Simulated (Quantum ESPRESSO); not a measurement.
## NaF (Fm-3m): a volume series of phonon spectra

Which modes of NaF drive its thermal expansion?

What experiment has found for this phase:
- volume expansion coefficient 95.1 1e-6/K and heat capacity C_P per formula unit 46.9 J/mol/K near room temperature (given in “High-Throughput Prediction of Finite-Temperature Properties using the Quasi-Harmonic Approximation”, 2016, arXiv:1603.06924)
- volume expansion coefficient 102.6 1e-6/K near room temperature (given in “Descriptors for thermal expansion in solids”, 2017, arXiv:1701.03966)

Method: DFT PBEsol, scalar-relativistic, plane waves, GBRV ultrasoft pseudopotentials, in Quantum ESPRESSO 7.5.

## (1) Starting point

Symmetry: Fm-3m, No. 225, cubic system. The conventional cell has a = 4.640 Å, b = 4.640 Å, c = 4.640 Å, α = 90.00°, β = 90.00°, γ = 90.00°. Nearest to Na lie 6 F at 2.32 Å. Nearest to F lie 6 Na at 2.32 Å. Farther neighbours and most contacts between anions are not listed.

## (2) Probe on a coarse mesh

Before spending time, one coarse run tells the gap and the pressure of the starting cell.

probe.in reads:

```
&CONTROL
  calculation = 'scf'
  prefix      = 'x'
  outdir      = './tmp'
  pseudo_dir  = './pseudo'
  tprnfor     = .true.
  tstress     = .true.
  verbosity   = 'high'
/
&SYSTEM
  ibrav       = 0
  nat         = 2
  ntyp        = 2
  ecutwfc     = 45.0
  ecutrho     = 270.0
  occupations = 'smearing'
  smearing    = 'gaussian'
  degauss     = 0.01
/
&ELECTRONS
  conv_thr         = 1.0d-07
  mixing_beta      = 0.7
  electron_maxstep = 100
/
ATOMIC_SPECIES
 Na     22.9898  Na.upf
 F      18.9984  F.upf
CELL_PARAMETERS angstrom
     0.000000000    2.320000000    2.320000000
     2.320000000    0.000000000    2.320000000
     2.320000000    2.320000000    0.000000000
ATOMIC_POSITIONS crystal
 Na     0.000000000   0.000000000   0.000000000
 F      0.500000000   0.500000000   0.500000000
K_POINTS automatic
 6 6 6 0 0 0
```

Launch:

```
$ OMP_NUM_THREADS=1 mpirun -n 4 pw.x -nk 4 -in probe.in > probe.out
```

Log:

```text
Program PWSCF v.7.5

     This program is part of the open-source Quantum ESPRESSO suite
     for quantum simulation of materials; please cite
         "P. Giannozzi et al., J. Phys.:Condens. Matter 21 395502 (2009);
         "P. Giannozzi et al., J. Phys.:Condens. Matter 29 465901 (2017);
         "P. Giannozzi et al., J. Chem. Phys. 152 154105 (2020);
     in publications or presentations arising from this work. More details at

     Message from routine setup:
     using ibrav=0 with symmetry is DISCOURAGED, use correct ibrav instead

     G-vector sticks info
     --------------------
     sticks:   dense  smooth     PW     G-vecs:    dense   smooth      PW
     Sum         721     475    151                12627     6855    1243

     Using Slab Decomposition

     bravais-lattice index     =            0
     lattice parameter (alat)  =       6.2001  a.u.
     unit-cell volume          =     168.5352 (a.u.)^3
     number of atoms/cell      =            2
     number of atomic types    =            2
     number of electrons       =        16.00
     number of Kohn-Sham states=           12
     kinetic-energy cutoff     =      45.0000  Ry
     charge density cutoff     =     270.0000  Ry
     scf convergence threshold =      1.0E-07
     mixing beta               =       0.7000
     number of iterations used =            8  plain     mixing
     Exchange-correlation= SLA  PW   PSX  PSC
                           (   1   4  10   8   0   0   0)

     celldm(1)=   6.200145  celldm(2)=   0.000000  celldm(3)=   0.000000
     celldm(4)=   0.000000  celldm(5)=   0.000000  celldm(6)=   0.000000

     crystal axes: (cart. coord. in units of alat)
               a(1) = (   0.000000   0.707107   0.707107 )
               a(2) = (   0.707107   0.000000   0.707107 )
               a(3) = (   0.707107   0.707107   0.000000 )

     reciprocal axes: (cart. coord. in units 2 pi/alat)
               b(1) = ( -0.707107  0.707107  0.707107 )
               b(2) = (  0.707107 -0.707107  0.707107 )
               b(3) = (  0.707107  0.707107 -0.707107 )

     PseudoPot. # 1 for Na read from file:
     ./pseudo/Na.upf
     Pseudo is Ultrasoft, Zval =  9.0
     Using radial grid of  819 points,  5 beta functions with:
                l(1) =   0
                l(2) =   0
                l(3) =   1
                l(4) =   1
                l(5) =   2
     Q(r) pseudized with  8 coefficients,  rinner =    1.250   1.250   1.250
                                                       1.250   1.250

     PseudoPot. # 2 for F  read from file:
     ./pseudo/F.upf
     Pseudo is Ultrasoft, Zval =  7.0
     Using radial grid of  799 points,  4 beta functions with:
                l(1) =   0
                l(2) =   0
                l(3) =   1
                l(4) =   1
     Q(r) pseudized with  8 coefficients,  rinner =    0.950   0.950   0.950

     atomic species   valence    mass     pseudopotential
     Na                9.00    22.98980     Na( 1.00)
     F                 7.00    18.99840     F ( 1.00)

     48 Sym. Ops., with inversion, found

                                    s                        frac. trans.

      isym =  1     identity

 cryst.   s( 1) = (     1          0          0      )
                  (     0          1          0      )
                  (     0          0          1      )

 cart.    s( 1) = (  1.0000000 -0.0000000  0.0000000 )
                  ( -0.0000000  1.0000000  0.0000000 )
                  ( -0.0000000  0.0000000  1.0000000 )

      isym =  2     180 deg rotation - cart. axis [0,0,1]

 cryst.   s( 2) = (     0          1         -1      )
                  (     1          0         -1      )
                  (     0          0         -1      )

 cart.    s( 2) = ( -1.0000000  0.0000000  0.0000000 )
                  (  0.0000000 -1.0000000  0.0000000 )
                  (  0.0000000 -0.0000000  1.0000000 )

      isym =  3     180 deg rotation - cart. axis [0,1,0]

 cryst.   s( 3) = (     0         -1          1      )
                  (     0         -1          0      )
                  (     1         -1          0      )

 cart.    s( 3) = ( -1.0000000 -0.0000000 -0.0000000 )
                  (  0.0000000  1.0000000 -0.0000000 )
                  (  0.0000000  0.0000000 -1.0000000 )

      isym =  4     180 deg rotation - cart. axis [1,0,0]

 cryst.   s( 4) = (    -1          0          0      )
                  (    -1          0          1      )
                  (    -1          1          0      )

 cart.    s( 4) = (  1.0000000  0.0000000 -0.0000000 )
                  ( -0.0000000 -1.0000000 -0.0000000 )
                  ( -0.0000000 -0.0000000 -1.0000000 )

      isym =  5     180 deg rotation - cart. axis [1,1,0]

 cryst.   s( 5) = (    -1          0          1      )
[...]
cart.    s( 5) = ( -0.0000000  1.0000000 -0.0000000 )
[...]
isym =  6     180 deg rotation - cart. axis [1,-1,0]

 cryst.   s( 6) = (     0         -1          0      )
[...]
cart.    s( 6) = (  0.0000000 -1.0000000 -0.0000000 )
[...]
isym =  7      90 deg rotation - cart. axis [0,0,-1]

 cryst.   s( 7) = (     0          1          0      )
[...]
cart.    s( 7) = (  0.0000000  1.0000000  0.0000000 )
[...]
isym =  8      90 deg rotation - cart. axis [0,0,1]

 cryst.   s( 8) = (     1          0         -1      )
[...]
cart.    s( 8) = ( -0.0000000 -1.0000000  0.0000000 )
[...]
isym =  9     180 deg rotation - cart. axis [1,0,1]

 cryst.   s( 9) = (    -1          1          0      )
[...]
cart.    s( 9) = (  0.0000000  0.0000000  1.0000000 )
[...]
isym = 10     180 deg rotation - cart. axis [-1,0,1]

 cryst.   s(10) = (     0          0         -1      )
[...]
cart.    s(10) = ( -0.0000000  0.0000000 -1.0000000 )
[...]
isym = 11      90 deg rotation - cart. axis [0,1,0]

 cryst.   s(11) = (     0          0          1      )
[...]
cart.    s(11) = ( -0.0000000 -0.0000000  1.0000000 )
[...]
isym = 12      90 deg rotation - cart. axis [0,-1,0]

 cryst.   s(12) = (     1         -1          0      )
[...]
cart.    s(12) = (  0.0000000 -0.0000000 -1.0000000 )
[...]
isym = 13     180 deg rotation - cart. axis [0,1,1]

 cryst.   s(13) = (     1          0          0      )
[...]
11.2579  12.9747  20.6461  20.6461

     occupation numbers
     1.0000   1.0000   1.0000   1.0000   1.0000   1.0000   1.0000   1.0000
     0.0000   0.0000   0.0000   0.0000

          k = 0.2357 0.0000-0.0000 (   869 PWs)   bands (ev):

   -46.1152 -18.6600 -18.1737 -18.1737 -17.8215   0.1231   0.5636   0.5636
     8.0266  16.7676  19.7012  19.7012

     occupation numbers
     1.0000   1.0000   1.0000   1.0000   1.0000   1.0000   1.0000   1.0000
     0.0000   0.0000   0.0000   0.0000

          k = 0.3536 0.1179-0.1179 (   857 PWs)   bands (ev):

   -46.1097 -18.8004 -18.1835 -18.1824 -17.6354  -0.3950   0.4045   0.4469
     9.6369  14.9947  19.4221  20.0546

     occupation numbers
     1.0000   1.0000   1.0000   1.0000   1.0000   1.0000   1.0000   1.0000
     0.0000   0.0000   0.0000   0.0000

          k =-0.2357-0.4714 0.4714 (   850 PWs)   bands (ev):

   -46.1052 -18.9051 -18.1979 -18.1831 -17.4880  -0.7393   0.2191   0.3752
    11.5903  13.3579  18.4928  20.4240

     occupation numbers
     1.0000   1.0000   1.0000   1.0000   1.0000   1.0000   1.0000   1.0000
     0.0000   0.0000   0.0000   0.0000

          k =-0.1179-0.3536 0.3536 (   858 PWs)   bands (ev):

   -46.1063 -18.9063 -18.2058 -18.1730 -17.4891  -0.6602   0.2075   0.4178
    10.9574  13.9413  18.3333  20.9226

     occupation numbers
     1.0000   1.0000   1.0000   1.0000   1.0000   1.0000   1.0000   1.0000
     0.0000   0.0000   0.0000   0.0000

          k = 0.0000-0.2357 0.2357 (   857 PWs)   bands (ev):

[...]
occupation numbers
[...]
k = 0.4714 0.0000-0.0000 (   866 PWs)   bands (ev):

[...]
occupation numbers
[...]
k =-0.1179-0.5893 0.5893 (   853 PWs)   bands (ev):

[...]
occupation numbers
[...]
k =-0.0000-0.4714 0.4714 (   866 PWs)   bands (ev):

[...]
occupation numbers
[...]
k =-0.7071 0.0000 0.0000 (   846 PWs)   bands (ev):

   -46.1021 -18.3023 -18.2141 -18.2141 -18.1268  -0.6259   0.2636   0.2636
    13.6267  13.7512  14.1679  20.2807

     occupation numbers
     1.0000   1.0000   1.0000   1.0000   1.0000   1.0000   1.0000   1.0000
     0.0000   0.0000   0.0000   0.0000

          k =-0.2357-0.4714 0.7071 (   857 PWs)   bands (ev):

   -46.1053 -18.7746 -18.2202 -18.1940 -17.6134  -0.5165   0.1401   0.3330
    11.2858  14.2193  17.5406  19.2806

     occupation numbers
     1.0000   1.0000   1.0000   1.0000   1.0000   1.0000   1.0000   1.0000
     0.0000   0.0000   0.0000   0.0000

          k =-0.1179-0.3536 0.5893 (   852 PWs)   bands (ev):

   -46.1031 -18.7538 -18.2368 -18.2126 -17.5995  -0.4773  -0.0688   0.2546
    12.8776  13.3961  16.7150  18.5144

     occupation numbers
     1.0000   1.0000   1.0000   1.0000   1.0000   1.0000   1.0000   1.0000
     0.0000   0.0000   0.0000   0.0000

          k =-0.7071 0.2357 0.0000 (   858 PWs)   bands (ev):

   -46.1021 -18.5614 -18.2800 -18.2359 -17.7531  -0.4281   0.0140   0.1364
    13.6553  13.7173  15.1535  18.2419

     occupation numbers
     1.0000   1.0000   1.0000   1.0000   1.0000   1.0000   1.0000   1.0000
     0.0000   0.0000   0.0000   0.0000

     the Fermi energy is     5.6592 ev

!    total energy              =    -143.91550380 Ry
     estimated scf accuracy    <          8.5E-10 Ry
     smearing contrib. (-TS)   =      -0.00000000 Ry
     internal energy E=F+TS    =    -143.91550380 Ry

     The total energy is F=E-TS. E is the sum of the following terms:
     one-electron contribution =     -86.85264470 Ry
     hartree contribution      =      50.02833554 Ry
     xc contribution           =     -23.45628600 Ry
     ewald contribution        =     -83.63490864 Ry

     convergence has been achieved in   7 iterations

     Forces acting on atoms (cartesian axes, Ry/au):

     atom    1 type  1   force =     0.00000000    0.00000000    0.00000000
     atom    2 type  2   force =     0.00000000    0.00000000    0.00000000
     The non-local contrib.  to forces
     atom    1 type  1   force =     0.00000000    0.00000000    0.00000000
     atom    2 type  2   force =    -0.00000000   -0.00000000   -0.00000000
     The ionic contribution  to forces
     atom    1 type  1   force =    -0.00000000   -0.00000000   -0.00000000
     atom    2 type  2   force =    -0.00000000    0.00000000   -0.00000000
     The local contribution  to forces
     atom    1 type  1   force =    -0.00000000    0.00000000   -0.00000000
     atom    2 type  2   force =     0.00000000    0.00000000    0.00000000
     The core correction contribution to forces
     atom    1 type  1   force =     0.00000000    0.00000000    0.00000000
     atom    2 type  2   force =     0.00000000    0.00000000    0.00000000
     The Hubbard contrib.    to forces
     atom    1 type  1   force =     0.00000000    0.00000000    0.00000000
     atom    2 type  2   force =     0.00000000    0.00000000    0.00000000
     The SCF correction term to forces
     atom    1 type  1   force =     0.00000000   -0.00000000   -0.00000000
     atom    2 type  2   force =     0.00000000   -0.00000000   -0.00000000

     Total force =     0.000000     Total SCF correction =     0.000000

     Computing stress (Cartesian axis) and pressure

          total   stress  (Ry/bohr**3)                   (kbar)     P=        1.76
   0.00001197   0.00000000   0.00000000            1.76        0.00        0.00
   0.00000000   0.00001197   0.00000000            0.00        1.76        0.00
   0.00000000   0.00000000   0.00001197            0.00        0.00        1.76

     kinetic stress (kbar)  20393.61     -0.00     -0.00
                               -0.00  20393.61      0.00
                               -0.00      0.00  20393.61

     local   stress (kbar)  30207.03      0.00     -0.00
                                0.00  30207.03      0.00
                               -0.00      0.00  30207.03

     nonloc. stress (kbar) -34325.38     -0.00     -0.00
                               -0.00 -34325.38      0.00
                               -0.00      0.00 -34325.38

     hartree stress (kbar)  14555.66      0.00      0.00
                                0.00  14555.66      0.00
                                0.00      0.00  14555.66

     exc-cor stress (kbar)  -6495.72      0.00     -0.00
                                0.00  -6495.72     -0.00
                               -0.00     -0.00  -6495.72

     corecor stress (kbar)      0.00      0.00      0.00
                                0.00      0.00      0.00
                                0.00      0.00      0.00

     ewald   stress (kbar) -24333.44      0.00      0.00
                                0.00 -24333.44      0.00
                                0.00      0.00 -24333.44

     hubbard stress (kbar)      0.00      0.00      0.00
                                0.00      0.00      0.00
                                0.00      0.00      0.00

     DFT-D   stress (kbar)      0.00      0.00      0.00
[...]
XDM     stress (kbar)      0.00      0.00      0.00
[...]
dft-nl  stress (kbar)      0.00      0.00      0.00
                                0.00      0.00      0.00
                                0.00      0.00      0.00

     TS-vdW  stress (kbar)      0.00      0.00      0.00
                                0.00      0.00      0.00
                                0.00      0.00      0.00

     MDB     stress (kbar)      0.00      0.00      0.00
                                0.00      0.00      0.00
                                0.00      0.00      0.00

     3D-RISM stress (kbar)      0.00      0.00      0.00
                                0.00      0.00      0.00
                                0.00      0.00      0.00

     Writing all to output data dir ./tmp/x.save/ :
     XML data file, charge density, pseudopotentials, collected wavefunctions

   JOB DONE.
```

It took 3.9 s on 4 MPI ranks of AMD EPYC 7571, shared host; 13 s of CPU time.

A gap read on the k-mesh alone can miss the band edges.

This step gave:

| Property | Result |
| --- | --- |
| volume per atom | 12.49 Å³ |
| pressure | 0.1760 GPa |
| gap on the k-mesh | 6.135 eV |

The start is under 0.18 GPa at this level and looks like an insulator or semiconductor on this mesh.

(Part 1 of 8 ends here.)

[Logs are printed without paths, hosts, clocks, repeated set-up lines and the standing remarks that a program may print on its own settings, such as how far it seeks lower states.]

[Hosts, paths, dates, database ids (printed as entryN), source tags and the programs' standing remarks are cut or masked in the printed files.]

[A step with changed settings may run another functional than the one named; its input shows which.]

[Of the runs on displaced cells, only some may be shown.]
